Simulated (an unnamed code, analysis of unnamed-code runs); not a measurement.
# Al3GaN4 (Pm), nudged elastic band: V_N hop (3.1 Å) (q = +3), part 3 of 5

Wanted: path and barrier of a jump of N in Al3GaN4 (Pm) at charge +3. The case: V_N hop (3.1 Å), in a cell of 96 host atoms with 1 N taken out.

unnamed code; plane-wave PAW DFT, PBEsol; nudged elastic band between two relaxed defect structures at fixed charge in a uniform background.

So far: The starting structure; Relaxation of the start point, charge +3; Relaxation of the end point, charge +3.

## Step 4: Nudged elastic band, charge +3

5 movable images are laid between the ends on a pair-potential path, which keeps atoms from colliding in the first guess. Each image feels the true force across the path and a spring force along it. The highest image is set to climb to the top of the path.

This step: plane-wave PAW DFT, PBEsol; nudged elastic band between two relaxed defect structures at fixed charge in a uniform background.

qp3.neb/input.yaml

```yaml
crystal:
  lattice:
    - [10.08692303, 0.0, 0.00025291]
    - [0.0, 9.39015873, 0.0]
    - [-0.00644803, 0.0, 10.83602103]
  atoms:
    - { symbol: Al, position: [0.24966046, 0.165859, 0.08369054] }
    - { symbol: Al, position: [-0.00114343, 0.16564741, 0.41637141] }
    - { symbol: Al, position: [0.00071446, 1.742e-05, 0.16600414] }
    - { symbol: Ga, position: [0.24838886, -1.296e-05, 0.33156219] }
    - { symbol: "N", position: [0.05520946, 3.372e-05, 0.33328955] }
    - { symbol: "N", position: [0.06151963, 0.16624718, 0.08347302] }
    - { symbol: "N", position: [0.31197158, 0.16634393, 0.41983493] }
    - { symbol: "N", position: [0.31210718, -1.519e-05, 0.16299363] }
    - { symbol: Al, position: [0.24685561, 0.16321082, 0.58095525] }
    - { symbol: Al, position: [-8.784e-05, 0.16510355, 0.91875504] }
    - { symbol: Al, position: [-0.00134337, 1.291e-05, 0.66645554] }
    - { symbol: Ga, position: [0.24865517, 7.63e-06, 0.83330738] }
    - { symbol: "N", position: [0.0554236, 4.126e-05, 0.83256117] }
    - { symbol: "N", position: [0.0604881, 0.1649377, 0.58283085] }
    - { symbol: "N", position: [0.31361818, 0.16658261, 0.91951361] }
    - { symbol: "N", position: [0.31312219, -2.382e-05, 0.66287249] }
    - { symbol: Al, position: [0.24921432, 0.49997519, 0.08488225] }
    - { symbol: Al, position: [0.00373021, 0.50005174, 0.4091907] }
    - { symbol: Al, position: [-0.0001392, 0.33256813, 0.16394192] }
    - { symbol: Ga, position: [0.24646727, 0.32850581, 0.33089027] }
    - { symbol: "N", position: [0.055097, 0.33172472, 0.3317283] }
    - { symbol: "N", position: [0.06093781, 0.50001924, 0.0838191] }
    - { symbol: "N", position: [0.3081522, 0.5000668, 0.42095208] }
    - { symbol: "N", position: [0.31247162, 0.33324574, 0.16338847] }
    - { symbol: Al, position: [0.24386603, 0.49997829, 0.58341066] }
    - { symbol: Al, position: [-0.00077775, 0.50003367, 0.91887898] }
    - { symbol: Al, position: [0.00446641, 0.32580765, 0.66987487] }
    - { symbol: Ga, position: [0.24642367, 0.33368317, 0.83833998] }
    - { symbol: "N", position: [0.05516699, 0.33291966, 0.83516461] }
    - { symbol: "N", position: [0.04913571, 0.50002616, 0.583416] }
    - { symbol: "N", position: [0.31228352, 0.50006345, 0.92083358] }
    - { symbol: "N", position: [0.30692681, 0.33417215, 0.66288537] }
    - { symbol: Al, position: [0.2496577, 0.83409425, 0.08367385] }
    - { symbol: Al, position: [-0.00115212, 0.83443415, 0.41635672] }
    - { symbol: Al, position: [-0.0001539, 0.66747407, 0.16393657] }
    - { symbol: Ga, position: [0.24647506, 0.67148194, 0.33086984] }
    - { symbol: "N", position: [0.05510048, 0.66836966, 0.33171758] }
    - { symbol: "N", position: [0.06151218, 0.83378934, 0.08346968] }
    - { symbol: "N", position: [0.31198487, 0.83372997, 0.41986371] }
    - { symbol: "N", position: [0.31247303, 0.66672648, 0.16336567] }
    - { symbol: Al, position: [0.24682178, 0.83669195, 0.5809859] }
    - { symbol: Al, position: [-9.095e-05, 0.83499023, 0.91875589] }
    - { symbol: Al, position: [0.00444409, 0.67420095, 0.66986229] }
    - { symbol: Ga, position: [0.24638948, 0.66629943, 0.83833811] }
    - { symbol: "N", position: [0.05512565, 0.66714977, 0.83516557] }
    - { symbol: "N", position: [0.06044333, 0.83507891, 0.58282991] }
    - { symbol: "N", position: [0.31358832, 0.83355046, 0.91948495] }
    - { symbol: "N", position: [0.30690406, 0.66581881, 0.6629294] }
    - { symbol: Al, position: [0.75167394, 0.16567404, 0.08404084] }
    - { symbol: Al, position: [0.49844492, 0.16585332, 0.41570957] }
    - { symbol: Al, position: [0.50037071, 2.745e-05, 0.16731351] }
    - { symbol: Ga, position: [0.74973424, -1.36e-05, 0.33243822] }
    - { symbol: "N", position: [0.55561848, 2.025e-05, 0.33426658] }
    - { symbol: "N", position: [0.56264979, 0.16482097, 0.08407082] }
    - { symbol: "N", position: [0.81110838, 0.16719819, 0.42002802] }
    - { symbol: "N", position: [0.81214351, -1.882e-05, 0.16376892] }
    - { symbol: Al, position: [0.75136433, 0.16647467, 0.58287325] }
    - { symbol: Al, position: [0.50080418, 0.16308387, 0.9213224] }
    - { symbol: Al, position: [0.50124514, 9.67e-06, 0.66522968] }
    - { symbol: Ga, position: [0.75057849, 6.86e-06, 0.83322152] }
    - { symbol: "N", position: [0.55556562, 6.625e-05, 0.83164207] }
    - { symbol: "N", position: [0.56113488, 0.16779462, 0.58245619] }
[... 2 lines left out ...]
    - { symbol: Al, position: [0.75034189, 0.49997493, 0.08399143] }
    - { symbol: Al, position: [0.48350825, 0.50007118, 0.37934589] }
    - { symbol: Al, position: [0.50078604, 0.33044161, 0.16109832] }
    - { symbol: Ga, position: [0.75102532, 0.33203693, 0.33156021] }
[... 4 lines left out ...]
    - { symbol: Al, position: [0.8126246, 0.49996426, 0.583802] }
    - { symbol: Al, position: [0.49883951, 0.50003836, 0.9190313] }
    - { symbol: Al, position: [0.48395098, 0.29845722, 0.68420319] }
    - { symbol: Ga, position: [0.75121092, 0.33298664, 0.83495953] }
[... 6 lines left out ...]
    - { symbol: Ga, position: [0.75100892, 0.66795432, 0.33156463] }
[... 7 lines left out ...]
    - { symbol: Ga, position: [0.75121808, 0.66700057, 0.83496901] }
[... 4 lines left out ...]
total_charge: 3
basis:
  ecutwfc: 420
  xc_grid: 2
hamiltonian:
  xc: pbesol
kpoints:
  mp_grid: { grid: [1, 1, 1], shift: [0.25, 0.25, 0.25] }
scf:
  occupations: { method: fixed }
  max_iter: 150
output:
  forces: true
neb:
  images: 5
  f_tol: 0.04
  climbing: true
  initial_path: idpp
  max_iterations: 45
  order_check: false
  final_atoms:
[... 3 lines left out ...]
    - { symbol: Ga, position: [0.24982842, -2.798e-05, 0.33315049] }
[... 7 lines left out ...]
    - { symbol: Ga, position: [0.2495487, 6.16e-06, 0.83217862] }
[... 7 lines left out ...]
    - { symbol: Ga, position: [0.23656674, 0.30403447, 0.31777942] }
[... 7 lines left out ...]
    - { symbol: Ga, position: [0.24965175, 0.33103377, 0.83842362] }
[... 7 lines left out ...]
    - { symbol: Ga, position: [0.23655835, 0.69605025, 0.31772969] }
[... 7 lines left out ...]
    - { symbol: Ga, position: [0.24963057, 0.66903992, 0.83840072] }
[... 7 lines left out ...]
    - { symbol: Ga, position: [0.74818441, 2.523e-05, 0.33288519] }
[... 7 lines left out ...]
    - { symbol: Ga, position: [0.74994769, 4.223e-05, 0.83351365] }
[... 7 lines left out ...]
    - { symbol: Ga, position: [0.75440827, 0.32593986, 0.32958131] }
[... 5 lines left out ...]
    - { symbol: Al, position: [0.50128039, 0.50009898, 0.91759697] }
    - { symbol: Al, position: [0.50199039, 0.33246323, 0.66727108] }
    - { symbol: Ga, position: [0.74897221, 0.33262382, 0.83558557] }
[... 3 lines left out ...]
    - { symbol: Al, position: [0.74966509, 0.83489085, 0.08297668] }
    - { symbol: Al, position: [0.50246006, 0.83358879, 0.41898941] }
    - { symbol: Al, position: [0.50248022, 0.6668194, 0.16518566] }
    - { symbol: Ga, position: [0.75441777, 0.67415198, 0.32957667] }
    - { symbol: "N", position: [0.5562037, 0.66825064, 0.33280789] }
    - { symbol: "N", position: [0.5609556, 0.83343754, 0.08434185] }
    - { symbol: "N", position: [0.81204443, 0.83499739, 0.42156245] }
    - { symbol: "N", position: [0.8112732, 0.66703015, 0.16196084] }
    - { symbol: Al, position: [0.74891833, 0.83429279, 0.58544931] }
    - { symbol: Al, position: [0.50241481, 0.83408797, 0.91755398] }
    - { symbol: Al, position: [0.50201297, 0.66770366, 0.66725527] }
    - { symbol: Ga, position: [0.74897746, 0.66747074, 0.83558016] }
    - { symbol: "N", position: [0.55533136, 0.66670422, 0.83381098] }
    - { symbol: "N", position: [0.56035092, 0.83307563, 0.58415478] }
    - { symbol: "N", position: [0.81299041, 0.83382395, 0.92066041] }
    - { symbol: "N", position: [0.81124971, 0.66830671, 0.66520417] }
```

Command:

```sh
$ dft run input.yaml --threads 32 --pin off --max-ram 84787MiB --backend cuda --events-out ev --progress --plain --runs-dir out --max-vram 78GiB
```

Numbers of over 12 decimals in the logs are rounded to 6 here.

The program printed:

```text
[...]
Warning: neb: disabling space-group detection — the band's intermediate images generally break the endpoint symmetry, so the full k-mesh is solved, and no spatial operation symmetrises the density, except that a semilocal band can use its path's symmetry [...]
[...]
parallel-image band execution: 3 concurrent image workers
NEB image 0
[...]
Crystal: 95 atoms, lattice volume = 1026.364 Å³
Basis set: ecut = 420 eV, 20007 PW (Γ), exchange–correlation on 144×128×150 points (8 copies of the dense FFT grid, shifted against one another)
Bands: 343, of which v1, the nominal top of the filled ones, is band 248 counted from 1 (247 counted from 0)
Symmetry: 1 space group operations
k-points: 1
[...]
SCF iter   1: F=—  HF=-81733.072146 eV  |F-HF|=—  |Δ(HF+E_count)|=         —  Δρ=1.41e-2  dr2=4.16e0  ethr=1.77e-3  ⟨swp⟩=5.0  Hψ=1150  notcnv=0  defer=93
[...]
SCF iter   2: F=—  HF=-81731.914846 eV  |F-HF|=—  |Δ(HF+E_count)|=    1.16e0  Δρ=4.67e-3  dr2=8.63e-1  ethr=8.38e-4  ⟨swp⟩=2.0  Hψ=559  notcnv=0  defer=93
[...]
SCF iter  11: F=-81731.560414 eV  HF=-81731.560414 eV  |F-HF|=4.90e-8  |Δ(HF+E_count)|=   1.06e-8  Δρ=2.70e-6  dr2=7.81e-8  ethr=2.02e-11  ⟨swp⟩=2.0  Hψ=991  notcnv=0
SCF 1 converged in 11 iterations: F = -81731.560414 eV  dr2 = 7.81e-8
[...]
NSCF: frozen V_eff on 1 k-points
NEB image 6
[...]
SCF 2 converged in 11 iterations: F = -81732.376263 eV  dr2 = 4.98e-8
[...]
NEB end point (image 0): max|allowed force component| = 8.883e-3 eV/Å (the criterion of neb.relax_end_points is 1.000e-2)
[...]
SCF 3 converged in 11 iterations: F = -81730.031468 eV  dr2 = 3.77e-8
[...]
SCF 5 converged in 11 iterations: F = -81726.857592 eV  dr2 = 2.22e-8
[...]
SCF 7 converged in 11 iterations: F = -81730.714006 eV  dr2 = 3.64e-8
[...]
SCF 9 converged in 10 iterations: F = -81729.036679 eV  dr2 = 2.75e-8
[...]
SCF 11 converged in 10 iterations: F = -81730.089690 eV  dr2 = 2.78e-8
[...]
SCF 13 converged in 9 iterations: F = -81730.812875 eV  dr2 = 1.69e-8
[...]
SCF 15 converged in 9 iterations: F = -81729.275016 eV  dr2 = 8.04e-8
[...]
SCF 17 converged in 9 iterations: F = -81731.417006 eV  dr2 = 2.51e-8
[...]
SCF 19 converged in 9 iterations: F = -81729.227257 eV  dr2 = 2.66e-8
[...]
SCF 21 converged in 9 iterations: F = -81730.778262 eV  dr2 = 2.21e-8
[...]
SCF 23 converged in 7 iterations: F = -81730.845394 eV  dr2 = 7.52e-8
[...]
SCF 25 converged in 8 iterations: F = -81729.634906 eV  dr2 = 2.09e-8
[...]
SCF 27 converged in 7 iterations: F = -81731.559659 eV  dr2 = 7.27e-8
[...]
SCF 29 converged in 9 iterations: F = -81729.134393 eV  dr2 = 1.65e-8
[...]
SCF 31 converged in 8 iterations: F = -81730.884682 eV  dr2 = 4.87e-8
[...]
SCF 33 converged in 7 iterations: F = -81730.539437 eV  dr2 = 4.10e-8
[...]
SCF 35 converged in 7 iterations: F = -81729.999783 eV  dr2 = 9.58e-8
[...]
SCF 37 converged in 6 iterations: F = -81731.615954 eV  dr2 = 2.57e-8
[...]
SCF 39 converged in 6 iterations: F = -81729.137523 eV  dr2 = 4.12e-8
[...]
SCF 41 converged in 6 iterations: F = -81730.894223 eV  dr2 = 2.61e-8
[...]
SCF 43 converged in 6 iterations: F = -81730.535738 eV  dr2 = 3.83e-8
[...]
SCF 45 converged in 6 iterations: F = -81729.997816 eV  dr2 = 1.56e-8
[...]
SCF 47 converged in 5 iterations: F = -81731.616595 eV  dr2 = 6.74e-8
[...]
- { symbol: N, position: [0.314081, 0.834804, 0.425367] }
    - { symbol: N, position: [0.314381, 0.665608, 0.167488] }
    - { symbol: Al, position: [0.243924, 0.837877, 0.587525] }
    - { symbol: Al, position: [-0.002731, 0.834778, 0.919718] }
    - { symbol: Al, position: [0.006239, 0.673622, 0.671304] }
    - { symbol: Ga, position: [0.242764, 0.669555, 0.846586] }
    - { symbol: N, position: [0.051327, 0.666994, 0.838566] }
    - { symbol: N, position: [0.058143, 0.836518, 0.584136] }
    - { symbol: N, position: [0.312997, 0.835638, 0.924928] }
    - { symbol: N, position: [0.293682, 0.675388, 0.677189] }
    - { symbol: Al, position: [0.750836, 0.165527, 0.081722] }
    - { symbol: Al, position: [0.502158, 0.167375, 0.414310] }
    - { symbol: Al, position: [0.502247, -0.000303, 0.163811] }
    - { symbol: Ga, position: [0.749774, -0.000123, 0.331325] }
    - { symbol: N, position: [0.555897, 0.000117, 0.331832] }
    - { symbol: N, position: [0.562184, 0.165372, 0.079534] }
    - { symbol: N, position: [0.812643, 0.166491, 0.419447] }
    - { symbol: N, position: [0.811907, -0.000206, 0.162433] }
    - { symbol: Al, position: [0.749423, 0.166988, 0.582498] }
    - { symbol: Al, position: [0.499902, 0.164642, 0.915266] }
    - { symbol: Al, position: [0.499868, -0.000942, 0.663649] }
    - { symbol: Ga, position: [0.747565, -0.000223, 0.832046] }
    - { symbol: N, position: [0.554010, -0.000255, 0.829338] }
    - { symbol: N, position: [0.559554, 0.169361, 0.580675] }
    - { symbol: N, position: [0.810055, 0.166504, 0.918088] }
    - { symbol: N, position: [0.807301, -7.453286857499864e-5, 0.661653] }
    - { symbol: Al, position: [0.750715, 0.500045, 0.081578] }
    - { symbol: Al, position: [0.516591, 0.500877, 0.387705] }
    - { symbol: Al, position: [0.504082, 0.331202, 0.158410] }
    - { symbol: Ga, position: [0.755620, 0.329243, 0.328263] }
    - { symbol: N, position: [0.562424, 0.328594, 0.324581] }
    - { symbol: N, position: [0.561467, 0.499981, 0.079124] }
    - { symbol: N, position: [0.813666, 0.500108, 0.415378] }
    - { symbol: N, position: [0.813980, 0.333123, 0.160148] }
    - { symbol: Al, position: [0.807795, 0.500041, 0.583609] }
    - { symbol: Al, position: [0.497982, 0.500026, 0.913360] }
    - { symbol: Al, position: [0.478356, 0.313681, 0.669343] }
    - { symbol: Ga, position: [0.747454, 0.333068, 0.832356] }
    - { symbol: N, position: [0.552344, 0.334617, 0.825703] }
    - { symbol: N, position: [0.808574, 0.500027, 0.917672] }
    - { symbol: N, position: [0.813772, 0.330800, 0.663738] }
    - { symbol: Al, position: [0.750845, 0.833988, 0.081532] }
    - { symbol: Al, position: [0.502163, 0.832641, 0.414159] }
    - { symbol: Al, position: [0.504083, 0.668872, 0.158134] }
    - { symbol: Ga, position: [0.756140, 0.671113, 0.328012] }
    - { symbol: N, position: [0.563490, 0.672372, 0.323600] }
    - { symbol: N, position: [0.562147, 0.834259, 0.078698] }
    - { symbol: N, position: [0.813193, 0.833754, 0.419418] }
    - { symbol: N, position: [0.814652, 0.666691, 0.160044] }
    - { symbol: Al, position: [0.749342, 0.832665, 0.582353] }
    - { symbol: Al, position: [0.499718, 0.833997, 0.913987] }
    - { symbol: Al, position: [0.476401, 0.682005, 0.664559] }
    - { symbol: Ga, position: [0.746687, 0.666475, 0.831632] }
    - { symbol: N, position: [0.551409, 0.663906, 0.823028] }
    - { symbol: N, position: [0.559430, 0.829822, 0.580284] }
    - { symbol: N, position: [0.809695, 0.833018, 0.917826] }
    - { symbol: N, position: [0.814209, 0.669205, 0.663578] }
```

It took 22 s on 1 × NVIDIA GB200 with 32 threads of Arm Neoverse V2, shared host; peak memory 2.2 GiB.

The path, image by image:

| image | path (Å) | energy (eV) | N23: x, y, z (Å) |
| --- | --- | --- | --- |
| 0 | 0.000 | 0.0000 | 3.106, 4.696, 4.562 |
| 1 | 0.761 | 1.0247 | 3.494, 4.736, 4.922 |
| 2 | 1.522 | 2.4224 | 3.955, 4.772, 5.413 |
| 3 | 2.142 | 1.5626 | 4.348, 4.731, 5.812 |
| 4 | 2.761 | 0.6670 | 4.779, 4.700, 6.114 |
| 5 | 3.380 | -0.0562 | 5.257, 4.697, 6.239 |
| 6 | 3.999 | -0.8158 | 5.673, 4.696, 6.356 |

Numbers from this step:

* free energy: -81729.1380 eV
* barrier forward: 2.422 eV
* barrier backward: 3.238 eV
* end less start: -0.8158 eV
* hop length: 3.132 Å

Track of the atom that was set to move:

```
image  x (Å)  y (Å)  z (Å)  nearest neighbour  distance (Å)
    0  3.106  4.696  4.562                 Al         1.826
    1  3.494  4.736  4.922                 Al         1.787
    2  3.955  4.772  5.413                 Al         1.745
    3  4.348  4.731  5.812                 Al         1.778
    4  4.779    4.7  6.114                 Al         1.796
    5  5.257  4.697  6.239                 Al         1.795
    6  5.673  4.696  6.356                 Al         1.829
```

The band met its tolerance of 0.04 eV/Å after 9 iterations, with image 2 on top (the start counts as 0). N23, which moves farthest between the ends, has 2 Al at 1.83 to 1.88 Å and 2 Ga at 1.98 Å nearest at the start and 2 Al at 1.74 to 1.83 Å at the top.

[end of part 3 of 5]

[Logs are printed without paths, hosts, clocks, repeated set-up lines and the standing remarks that a program may print on its own settings, such as how far it seeks lower states.]

[Hosts, paths, dates, database ids (printed as entryN), source tags and the programs' standing remarks are cut or masked in the printed files.]
